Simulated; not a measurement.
# Angle-resolved view of four-layer GeS, part 2 of 2

Aim: the bands that angle-resolved photoemission would see on four-layer GeS, and the vacuum level.

DFT, LDA, plane-wave PAW, default files, scalar-relativistic.

So far: Starting point; Layer-resolved bands, DOS and potential.

## Step 2: Layer-resolved bands, DOS and potential (continued)

The DOS has structure finer than the step of the table below, so its rows give means over 2 eV, whole bins alone (the curve runs from -26.6 to 2.42 eV). Peaks (eV: height): total -24.7: 288; S 3p -2.9: 7.81, -2.5: 9.29, -2.0: 10.2, -0.7: 9.49; Ge 4p -4.1: 3.31, -3.5: 3.46, 1.5: 7.94, 2.0: 6.48; Ge 4s -14.3: 0.917, -7.9: 4.94, -7.5: 4.69, -0.7: 2.91; S 3s -12.6: 12.5.

The DOS by E, zero at the valence-band maximum; means over each step; values in states/eV/cell:

```csv
E (eV),total,S 3p,Ge 4p,Ge 4s,S 3s,Ge 3d
-24,40.0,0.0135,0.00308,3.0e-4,0.00812,40.0
-22,0,0,0,0,0,0
-20,0,0,0,0,0,0
-18,0,0,0,0,0,0
-16,0.00109,1.1e-5,4.8e-5,3.8e-4,6.5e-4,0
-14,3.45,0.112,0.673,0.567,2.09,0.00213
-12,4.55,0.0531,0.694,0.196,3.59,0.00746
-10,0.636,0.198,0.0272,0.388,0.0208,0
-8,6.14,1.70,0.241,3.59,0.588,0.00134
-6,3.27,1.46,0.849,0.603,0.342,9.4e-4
-4,7.95,4.88,2.54,0.336,0.133,0.00373
-2,10.3,7.01,2.08,0.949,0.155,0.00544
0,3.82,2.25,0.696,0.718,0.0831,0.00121
```

Sums over each group's atoms; a table of it gives point samples, which can step over narrow peaks. Table of DOS of the group by E, zero at the valence-band maximum; 7 of 25 lines; values in states/eV:

```
E (eV)  other layers: S 3p  middle: S 3p  other layers: Ge 4p  other layers: Ge 4s  layer 1: S 3p  layer 2: S 3p  layer 3: S 3p
   -16                   0             0                    0                    0              0              0              0
   -14              0.0552        0.0374                0.285                0.273         0.0165         0.0196         0.0192
   -12             0.00182       0.00184               0.0631              0.00798         3.0e-4         8.3e-4         6.9e-4
   -10              3.8e-6        5.8e-6                    0               7.2e-6              0              0         2.4e-6
    -8               0.802         0.540                0.110                 1.76          0.288          0.253          0.262
    -6               0.620         0.487                0.340                0.262          0.173          0.212          0.235
    -4                1.90          1.21                 1.05               0.0795          0.638          0.646          0.618
    -2                3.57          2.53                0.831                0.347           1.31           1.08           1.17
     0               0.163        0.0646               0.0270               0.0664         0.0622         0.0683         0.0329
     2               0.495         0.367                 2.38                0.103          0.150          0.171          0.173
```

Simulated valence spectra by photon energy, shown to 13 eV, since a deeper line would dwarf them at some energies; the 100 % can be that line's tail at the edge; this run's widths, added to any smearing of the DOS itself: Gaussian 0.3 eV, Lorentzian 0.2 eV plus 0.03 an eV of depth. The intensity by binding energy, zero at the valence-band maximum; values in % of the maximum within 13 eV:

```csv
binding energy (eV),21.2 eV,150 eV,1486.7 eV,2984.3 eV,5414.7 eV
-1.0,1.90,3.70,1.97,1.51,1.38
-0.5,3.31,5.27,3.03,2.45,2.31
0.0,11.3,14.2,9.09,8.01,8.05
0.5,52.7,59.1,40.0,36.0,36.4
1.0,68.9,72.1,53.2,48.0,48.3
1.5,63.2,62.7,43.6,37.3,35.8
2.0,98.9,99.0,54.7,41.8,36.3
2.5,95.9,94.4,53.4,40.8,34.9
3.0,80.8,78.3,45.6,34.7,29.3
3.5,79.4,75.3,45.0,34.5,28.9
4.0,67.4,61.8,38.7,29.5,24.4
4.5,54.6,50.1,33.9,26.7,22.9
5.0,38.3,36.1,27.1,22.3,20.0
5.5,31.3,32.7,26.8,23.7,22.6
6.0,21.1,27.5,25.4,24.2,24.9
6.5,10.7,21.7,22.6,23.6,26.0
7.0,12.9,30.2,36.3,39.8,45.5
7.5,18.3,43.2,55.2,62.4,72.9
8.0,19.9,45.0,58.0,66.3,78.2
8.5,16.8,37.5,47.7,54.6,64.6
9.0,11.3,25.0,32.9,37.6,44.6
9.5,4.56,13.4,14.9,16.2,18.7
10.0,1.78,9.58,7.99,7.75,8.31
10.5,1.05,9.50,7.34,6.70,6.78
11.0,0.748,11.0,9.14,8.34,8.23
11.5,-,15.9,15.8,15.0,14.8
12.0,-,36.1,44.7,44.1,43.8
12.5,-,72.1,96.6,96.4,96.2
```

Maxima picked by a test of local sharpness, so broad peaks and shoulders can be missing; peaks within 0.45 eV of a curve's cut are left out. Valence peaks, by row:

```csv
photon energy (eV),binding energy (eV),height (% of the maximum within 13 eV),main shell,its share (%)
21.2,7.956,19.93,S 3p,90.71
21.2,3.456,79.84,S 3p,76.55
21.2,2.106,100,S 3p,85.14
21.2,0.8055,79,S 3p,84.01
150,24.61,4596,Ge 3d,99.99
150,12.61,73.79,S 3s,80.69
150,7.906,45.17,S 3p,41.43
150,3.406,76.1,S 3p,84.91
150,2.056,100,S 3p,88.38
150,0.7555,85.47,S 3p,80.52
1487,24.61,1407,Ge 3d,99.97
1487,12.61,100,S 3s,85.45
1487,7.906,58.34,Ge 4s,68.41
1487,3.456,45.21,S 3p,49.11
1487,2.006,54.76,S 3p,57.38
1487,0.8055,60.08,S 3p,40.95
2984,24.66,582.6,Ge 3d,99.93
2984,12.61,100,S 3s,86.53
2984,7.906,66.57,Ge 4s,77.96
2984,5.856,24.92,Ge 4s,39.74
2984,3.456,34.6,Ge 4p,36.8
2984,2.456,40.9,S 3p,39.16
2984,1.956,41.98,S 3p,40.57
2984,0.8055,54.07,Ge 4s,52.5
5415,24.66,258.3,Ge 3d,99.84
5415,12.61,100,S 3s,86.53
5415,7.956,78.49,Ge 4s,84.22
5415,5.906,25.1,Ge 4s,51.28
5415,3.456,29.06,Ge 4p,36.73
5415,2.506,35.03,Ge 4s,37.98
5415,1.856,37.1,Ge 4s,48.25
5415,0.8055,54.52,Ge 4s,66.05
```

The planar mean, electrostatic potential oscillates, so the rows of the table below give means over windows of 2.55 Å about each position, cut where the curve ends. Its maxima inside the range that stand out by 2 % of the span (Å: eV): 9.5: 1.38, 11.9: 2.87, 14.5: 1.45, 17.0: 2.87, 19.6: 1.45, 22.1: 2.87, 24.5: 1.38. Its minima: 8.2: -10.9, 10.6: -11.0, 13.3: -11.0, 15.6: -10.9, 18.4: -10.9, 20.7: -11.0, 23.4: -11.0, 25.8: -10.9.

From the valence-band maximum. The planar mean, electrostatic potential by z; means over each step:

z (Å), planar mean, electrostatic potential (eV) and a bar from the least value:
```
     1.27        4.8 ##############################
     3.82        4.8 ##############################
     6.38        3.7 ###########################
     8.92       -5.0 #
    11.47       -3.4 ######
    14.03       -5.1 
    16.57       -3.3 ######
    19.12       -5.1 
    21.67       -3.2 ######
    24.22       -5.2 
    26.77       -1.2 ############
    29.32        4.8 ##############################
    31.87        4.8 ##############################
```

Shapes are the site's partial DOS without matrix elements, which overweights lines from ligand s bands. The intensity by emission energy less the core level's binding energy, zero at the valence-band maximum; read off at these points; 7 of 10 lines; values in % of the unpolarised maximum:

```csv
emission energy less the core level's binding energy (eV),Ge K-beta valence,"Ge K-beta valence, E along x","Ge K-beta valence, E along y","Ge K-beta valence, E along z",Ge L3-N1,S K-beta,"S K-beta, E along x"
-26.0,0.812,0.762,0.754,0.919,0.270,0.149,0.141
-25.0,0.946,0.886,0.874,1.08,0.311,0.263,0.234
-24.0,1.06,0.994,0.982,1.21,0.353,0.235,0.212
-23.0,1.19,1.11,1.10,1.35,0.404,0.182,0.173
-22.0,1.37,1.28,1.28,1.56,0.474,0.186,0.180
-21.0,1.63,1.52,1.52,1.86,0.567,0.205,0.199
-20.0,2.00,1.86,1.86,2.29,0.696,0.232,0.225
-19.0,2.55,2.35,2.36,2.93,0.885,0.269,0.260
-18.0,3.41,3.12,3.14,3.96,1.19,0.320,0.306
-17.0,4.91,4.45,4.51,5.78,1.75,0.393,0.373
-16.0,7.97,7.13,7.27,9.52,3.10,0.524,0.484
-15.0,15.0,13.2,13.6,18.1,8.33,0.906,0.784
-14.0,26.9,24.1,24.8,31.8,17.1,1.94,1.65
-13.0,34.7,31.4,31.6,41.3,16.3,2.27,1.94
-12.0,26.4,23.8,23.4,32.0,9.49,1.66,1.42
-11.0,15.6,14.5,13.9,18.4,8.80,1.92,1.72
-10.0,13.1,12.6,11.6,15.1,19.2,4.01,3.33
-9.0,16.0,16.0,14.0,18.0,65.2,14.4,12.2
-8.0,21.0,22.1,20.0,20.9,99.9,22.3,20.4
-7.0,28.7,31.2,30.0,24.8,62.8,17.6,15.9
-6.0,49.4,54.1,53.2,40.8,29.3,23.1,23.7
-5.0,77.5,81.5,81.4,69.6,18.3,39.7,40.6
-4.0,97.1,98.9,100,92.1,15.5,64.5,68.2
-3.7,99.4,99.9,101,96.9,16.5,70.9,75.5
-3.5,100.0,99.3,101,99.7,17.4,74.7,79.3
-3.0,98.3,94.1,95.2,106,20.2,82.4,85.3
-2.5,93.3,85.6,85.9,108,25.0,95.5,94.8
-2.0,85.6,75.4,75.1,106,30.2,98.7,98.6
-1.0,64.9,52.7,52.8,89.3,45.0,71.0,72.3
0.0,34.9,27.6,27.4,49.8,16.9,20.4,21.7
1.0,16.9,14.0,13.9,22.9,4.55,5.28,5.44
```

The spectra weight each projected shell by its atomic cross section (Dirac–Hartree–Slater) and angular factor, for unpolarised light with the analyser at 54.7° from the beam. Broadening, on top of any smearing of the DOS itself: a Gaussian of 0.3 eV and a Lorentzian of 0.2 eV plus 0.03 times the binding energy (full widths), Fermi edge at 77 K. Each atom is damped by exp[−depth/(λ cos θ)], θ = 60° from the normal, λ from the universal curve. Curves are cut 10 eV under the photon energy, above any shell that the free atom's threshold puts out of reach, or at the lower edge of the window: 11.2 eV at 21.2 eV, 26.6 eV at 150 eV, 26.6 eV at 1486.7 eV, 26.6 eV at 2984.3 eV and 26.6 eV at 5414.7 eV. Dipole terms alone, which is rough above 3 keV; no background, satellites or final-state effects.

How the area divides among the shells (%):

```
shell  21.2 eV  150 eV  1486.7 eV  2984.3 eV  5414.7 eV
Ge 4s      0.1     0.8        5.8       14.2       27.2
Ge 4p     19.6     0.4        2.9        4.9        6.2
Ge 3d      0.0    92.4       79.3       62.0       41.3
 S 3s      0.0     1.8        7.2       13.9       20.9
 S 3p     80.3     4.7        4.8        4.9        4.3
```

Cross sections used, in Mb an electron:

```
shell  21.2 eV  150 eV  1486.7 eV  2984.3 eV  5414.7 eV
Ge 4s   0.0022   0.028     7.4e-4     1.9e-4     5.4e-5
Ge 4p     0.73   0.012     3.6e-4     6.3e-5     1.2e-5
Ge 3d        -    0.63     0.0019     1.6e-4     1.5e-5
 S 3s        -   0.067     9.8e-4     2.0e-4     4.3e-5
 S 3p      1.1   0.071     2.5e-4     2.7e-5     3.5e-6
```

Regions along c: top from 22.1 to 29.8 Å, middle from 13.3 to 20.7 Å.

States with weight above 0.08 nearest the zero at X of the zone, within the window kept, -7.5 to 2.7 eV (levels that the program groups as degenerate share a row):

```
E (eV)  weight, total  weight, top  weight, middle
 -1.05           2.00         0.23            1.14
 -0.91           2.00         0.50            0.62
 -0.69           2.00         0.68            0.60
 -0.50           2.00         0.58            0.64
  1.11           2.00         0.31            0.96
  1.33           2.00         0.24            1.11
  1.51           2.00         0.68            0.50
  1.59           2.00         0.66            0.45
  1.89           2.00         0.74            0.45
  1.92           2.00         0.66            0.47
```

States with weight above 0.08 nearest the zero at S of the zone, within the window kept, -7.5 to 2.7 eV (levels that the program groups as degenerate share a row):

```csv
E (eV),"weight, total","weight, top","weight, middle"
-5.97,2.00,0.50,0.80
-5.96,2.00,0.54,0.73
-4.32,2.00,0.35,0.92
-4.31,2.00,0.27,1.00
-3.97,2.00,0.65,0.53
-3.92,2.00,0.74,0.40
-2.27,2.00,0.64,0.50
-2.23,2.00,0.57,0.60
-1.93,2.00,0.36,0.90
-1.92,2.00,0.43,0.82
```

The largest force component on a free atom is 0.090 eV/Å, so the geometry isn't quite at rest for these settings.

## Step 3: Constant-energy maps

Analysers record intensity over the zone at fixed energy, so the same weights are taken on a square grid of wave vectors.

Contents of input.yaml:

```yaml
crystal:
  lattice:
    - [3.86175071, 0.0, 0.0]
    - [0.0, 3.868237908, 0.0]
    - [0.0, 0.0, 34.0573463827]
  atoms:
    - { symbol: Ge, position: [0.75, 0.0, 0.7576579422] }
    - { symbol: S, position: [0.25, 0.5, 0.7555337275] }
    - { symbol: S, position: [0.75, 0.0, 0.6893704108] }
    - { symbol: Ge, position: [0.25, 0.5, 0.6869283641] }
    - { symbol: Ge, position: [0.75, 0.5, 0.610208759] }
    - { symbol: S, position: [0.25, 0.0, 0.6067013949] }
    - { symbol: S, position: [0.75, 0.5, 0.5416201052] }
    - { symbol: Ge, position: [0.25, 0.0, 0.5381177312] }
    - { symbol: Ge, position: [0.75, 0.0, 0.4618822688] }
    - { symbol: S, position: [0.25, 0.5, 0.4583798948] }
    - { symbol: S, position: [0.75, 0.0, 0.3932986051] }
    - { symbol: Ge, position: [0.25, 0.5, 0.389791241] }
    - { symbol: Ge, position: [0.75, 0.5, 0.3130716359] }
    - { symbol: S, position: [0.25, 0.0, 0.3106295892] }
    - { symbol: S, position: [0.75, 0.5, 0.2444662725] }
    - { symbol: Ge, position: [0.25, 0.0, 0.2423420578] }
kpoints:
  mp_grid: { grid: [8, 8, 1] }
scf:
  occupations: { method: fermi_dirac, width: 0.02 }
  n_extra_bands: 17
hamiltonian:
  xc: lda
  pseudopotentials: { kind: paw }
output:
  forces: true
  write_potential: true
  volumetric_format: []
  eigenstates:
    kpoints:
      - [0.3798517, 0.37881, 0.0]
      - [0.4315308, 0.37881, 0.0]
      - [0.4832098, 0.37881, 0.0]
      - [-0.4651112, 0.37881, 0.0]
      - [-0.4134322, 0.37881, 0.0]
      - [-0.3617532, 0.37881, 0.0]
      # [... 161 more points ...]
      - [-0.051679, 0.0, 0.0]
      - [0.0, 0.0, 0.0]
    e_range: [-3.0, 1.5]
    unfold:
      supercell_matrix: [[1, 0, 0], [0, 1, 0], [0, 0, 1]]
      layers:
        axis: 3
        edges: [0.124893, 0.351431, 0.39091, 0.60909, 0.648568, 0.875105]
```

Started as:

```
> dft run input.yaml --threads 8 --pin off --max-ram 20480MiB --backend cpu --events-out ev --progress --plain --runs-dir out
```

Numbers of over 12 decimals in the logs are rounded to 6 here.

The program printed:

```text
[...]
Crystal: 16 atoms, lattice volume = 508.754 Å³
Basis set: ecut = 420 eV, 10049 PW (Γ)
Bands: 97, of which v1, the nominal top of the filled ones, is band 80 counted from 1 (79 counted from 0)
Symmetry: 8 space group operations
[...]
k-points: 25 of 64
[...]
SCF iter   1: F=—  HF=-40685.750869 eV  |F-HF|=—  |Δ(HF+E_count)|=         —  Δρ=4.44e-3  dr2=1.84e-1  ethr=1.77e-3  ⟨swp⟩=7.3  Hψ=9725  notcnv=0  defer=28
[...]
SCF iter   9: F=-40685.700867 eV  HF=-40685.700867 eV  |F-HF|=4.07e-10  |Δ(HF+E_count)|=   1.06e-7  Δρ=2.32e-6  dr2=2.46e-8  ethr=6.25e-11  ⟨swp⟩=16.2  Hψ=21579  notcnv=0
SCF 1 converged in 9 iterations: F = -40685.700867 eV  dr2 = 2.46e-8
[...]
NSCF: frozen V_eff on 169 k-points
[...]
SCF converged after 9 iterations
Free energy (F): -40685.700867 eV
[...]
Internal energy: -40685.700867 eV  (E = F + TS)
E sigma→0 (E₀):  -40685.700867 eV
Fermi energy:    3.521451 eV
[...]
--- Forces (eV/Å), atoms counted from 1 ---
  atom   1  Ge     0.00000000     0.00000000     0.04328192
  atom   2  S      0.00000000     0.00000000     0.09020507
  atom   3  S      0.00000000     0.00000000     0.04841858
  atom   4  Ge     0.00000000     0.00000000     0.04977024
  atom   5  Ge     0.00000000     0.00000000     0.00750967
  atom   6  S      0.00000000     0.00000000     0.00528457
  atom   7  S      0.00000000     0.00000000     0.00202810
  atom   8  Ge     0.00000000     0.00000000     0.00256722
  atom   9  Ge     0.00000000     0.00000000    -0.00256722
  atom  10  S      0.00000000     0.00000000    -0.00202810
  atom  11  S      0.00000000     0.00000000    -0.00528457
  atom  12  Ge     0.00000000     0.00000000    -0.00750967
  atom  13  Ge     0.00000000     0.00000000    -0.04977024
  atom  14  S      0.00000000     0.00000000    -0.04841858
  atom  15  S      0.00000000     0.00000000    -0.09020507
  atom  16  Ge     0.00000000     0.00000000    -0.04328192
  max |Σ_I F_I| component: 0.00e0 eV/Å
--- Band table (eV; the first three rows and the last of 25) ---
  k-point 0: bands = [... 76 lower, 2.2684, 2.2923, 2.4139, 2.4249, 4.0953, 5.0463, 6.3270, 6.4202, ... 13 higher]
  k-point 1: bands = [... 76 lower, 2.2050, 2.3042, 2.3815, 2.3986, 4.1484, 5.1035, 6.0986, 6.2698, ... 13 higher]
  k-point 2: bands = [... 76 lower, 2.3763, 2.3897, 2.5254, 2.5366, 4.4441, 4.8463, 5.0994, 5.1131, ... 13 higher]
  k-point 24: bands = [... 76 lower, 1.1440, 1.1440, 1.1563, 1.1563, 6.3359, 6.3359, 6.3745, 6.3745, ... 13 higher]
```

The job ended after 74 s (8 threads of Arm Neoverse V2, shared host; peak memory 4.6 GiB; 9.7 min of CPU time).

This step gave:

```
upper vacuum level less the lowest empty level (Kohn–Sham affinity) : 3.935 eV
```

A(k, E = -0.30 eV), top over kx and ky. Zero: valence-band maximum; centre [0, 0, 0]; axes [1, 0, 0], [0, 1, 0].

Values in eV⁻¹, 12 rows by 16 columns, each cell a mean:
```
0.02 0.02 0.02 0.02 0.03 0.15 0.30 1.68 1.68 0.30 0.15 0.03 0.02 0.02 0.02 0.02
0.02 0.02 0.02 0.02 0.02 0.07 0.30 0.91 0.91 0.30 0.07 0.02 0.02 0.02 0.02 0.02
0.02 0.02 0.02 0.02 0.06 0.26 0.31 1.73 1.73 0.31 0.26 0.06 0.02 0.02 0.02 0.02
0.06 0.03 0.03 0.12 0.53 0.62 0.29 0.93 0.93 0.29 0.62 0.53 0.12 0.03 0.03 0.06
0.25 0.16 0.18 0.33 0.45 0.30 0.23 0.18 0.18 0.23 0.30 0.45 0.33 0.18 0.16 0.25
1.34 0.69 0.89 1.35 1.00 0.28 0.17 0.19 0.19 0.17 0.28 1.00 1.35 0.89 0.69 1.34
1.34 0.69 0.89 1.35 1.00 0.28 0.17 0.19 0.19 0.17 0.28 1.00 1.35 0.89 0.69 1.34
0.25 0.16 0.18 0.33 0.45 0.30 0.23 0.18 0.18 0.23 0.30 0.45 0.33 0.18 0.16 0.25
0.06 0.03 0.03 0.12 0.53 0.62 0.29 0.93 0.93 0.29 0.62 0.53 0.12 0.03 0.03 0.06
0.02 0.02 0.02 0.02 0.06 0.26 0.31 1.73 1.73 0.31 0.26 0.06 0.02 0.02 0.02 0.02
0.02 0.02 0.02 0.02 0.02 0.07 0.30 0.91 0.91 0.30 0.07 0.02 0.02 0.02 0.02 0.02
0.02 0.02 0.02 0.02 0.03 0.15 0.30 1.68 1.68 0.30 0.15 0.03 0.02 0.02 0.02 0.02
```
Columns: kx (Å⁻¹) from -1.01 to 1.01; rows upwards: ky (Å⁻¹) from -1.01 to 1.01.

A(k, E = -0.80 eV), top over kx and ky. Zero: valence-band maximum; centre [0, 0, 0]; axes [1, 0, 0], [0, 1, 0].

Ten even steps from '0' (0.03 eV⁻¹) to '9' (4.62 eV⁻¹):
```
0000000041610161400000000
0000000014361634100000000
0000000005357535000000000
0000000004355534000000000
0000000033430343300000000
0000000220710170220000000
0000003201810181023000000
2000033103611163013300002
1100321018543458101230011
2134211399643469931124312
7556597347433347437956557
1465211255422245521125641
0164000364322234630004610
1465211255422245521125641
7556597347433347437956557
2134211399643469931124312
1100321018543458101230011
2000033103611163013300002
0000003201810181023000000
0000000220710170220000000
0000000033430343300000000
0000000004355534000000000
0000000005357535000000000
0000000014361634100000000
0000000041610161400000000
```
Columns: kx (Å⁻¹) from -1.01 to 1.01; rows upwards: ky (Å⁻¹) from -1.01 to 1.01.

Levels are drawn here with a half width of 0.08 eV, so heights of A(k,E) don't compare between steps with other widths.

In the map at -0.30 eV the intensity peaks 0.92 Å⁻¹ from the map's centre (the map runs past the first zone), and 11 % of the points pass 30 % of that peak; the grid step of 0.08 Å⁻¹ is coarse against sharp contours.

## Step 4: Results

```
ionisation potential          : 4.83 eV
electron affinity (Kohn–Sham) : 4.07 eV
```

**Reading.** The valence top of four-layer GeS lies 4.83 eV below the vacuum and the lowest empty level 4.07 eV. At 21.2 eV the valence spectrum has its highest listed peaks within 10.8 eV at 0.8 eV (S 3p), 2.1 eV (S 3p) and 3.5 eV (S 3p). At 1486.7 eV the valence spectrum has its highest listed peaks within 13 eV at 0.8 eV (mixed, S 3p leading), 2.0 eV (S 3p), 3.5 eV (mixed, S 3p leading), 7.9 eV (Ge 4s) and 12.6 eV (S 3s), and the deeper Ge 3d line at 24.6 eV is higher still (without the spin–orbit splitting that a measurement shows). The shell named is the one with most of the intensity, cross sections included, not always the one with most states there. In the main run, from 1486.7 eV towards hard X-rays the Ge 4s share grows by 21 points, as its cross section falls more slowly with photon energy than those of the shells it gains on. The structure comes from a computed Materials Project entry, not from a measurement. The in-plane lattice is the parent's, not this functional's own, and band edges are sensitive to such strain. Where the k-mesh misses a band edge that the path finds, ionisation potential and affinity are moved to the path's edges (step: bands). Semilocal functionals put filled localised shells such as Ge 3d too near the top of the filled states. The affinity uses the Kohn–Sham gap, which is too small, so the true affinity is lower and the true ionisation potential usually higher.

[Logs are printed without paths, hosts, clocks, repeated set-up lines and the standing remarks that a program may print on its own settings, such as how far it seeks lower states.]

[Hosts, paths, dates, database ids (printed as entryN), source tags and the programs' standing remarks are cut or masked in the printed files.]

[Maps of the electrostatic potential energy from the program leave out the sawtooth potential of an applied field or a dipole correction, so their vacuum need not be flat; work functions include it.]
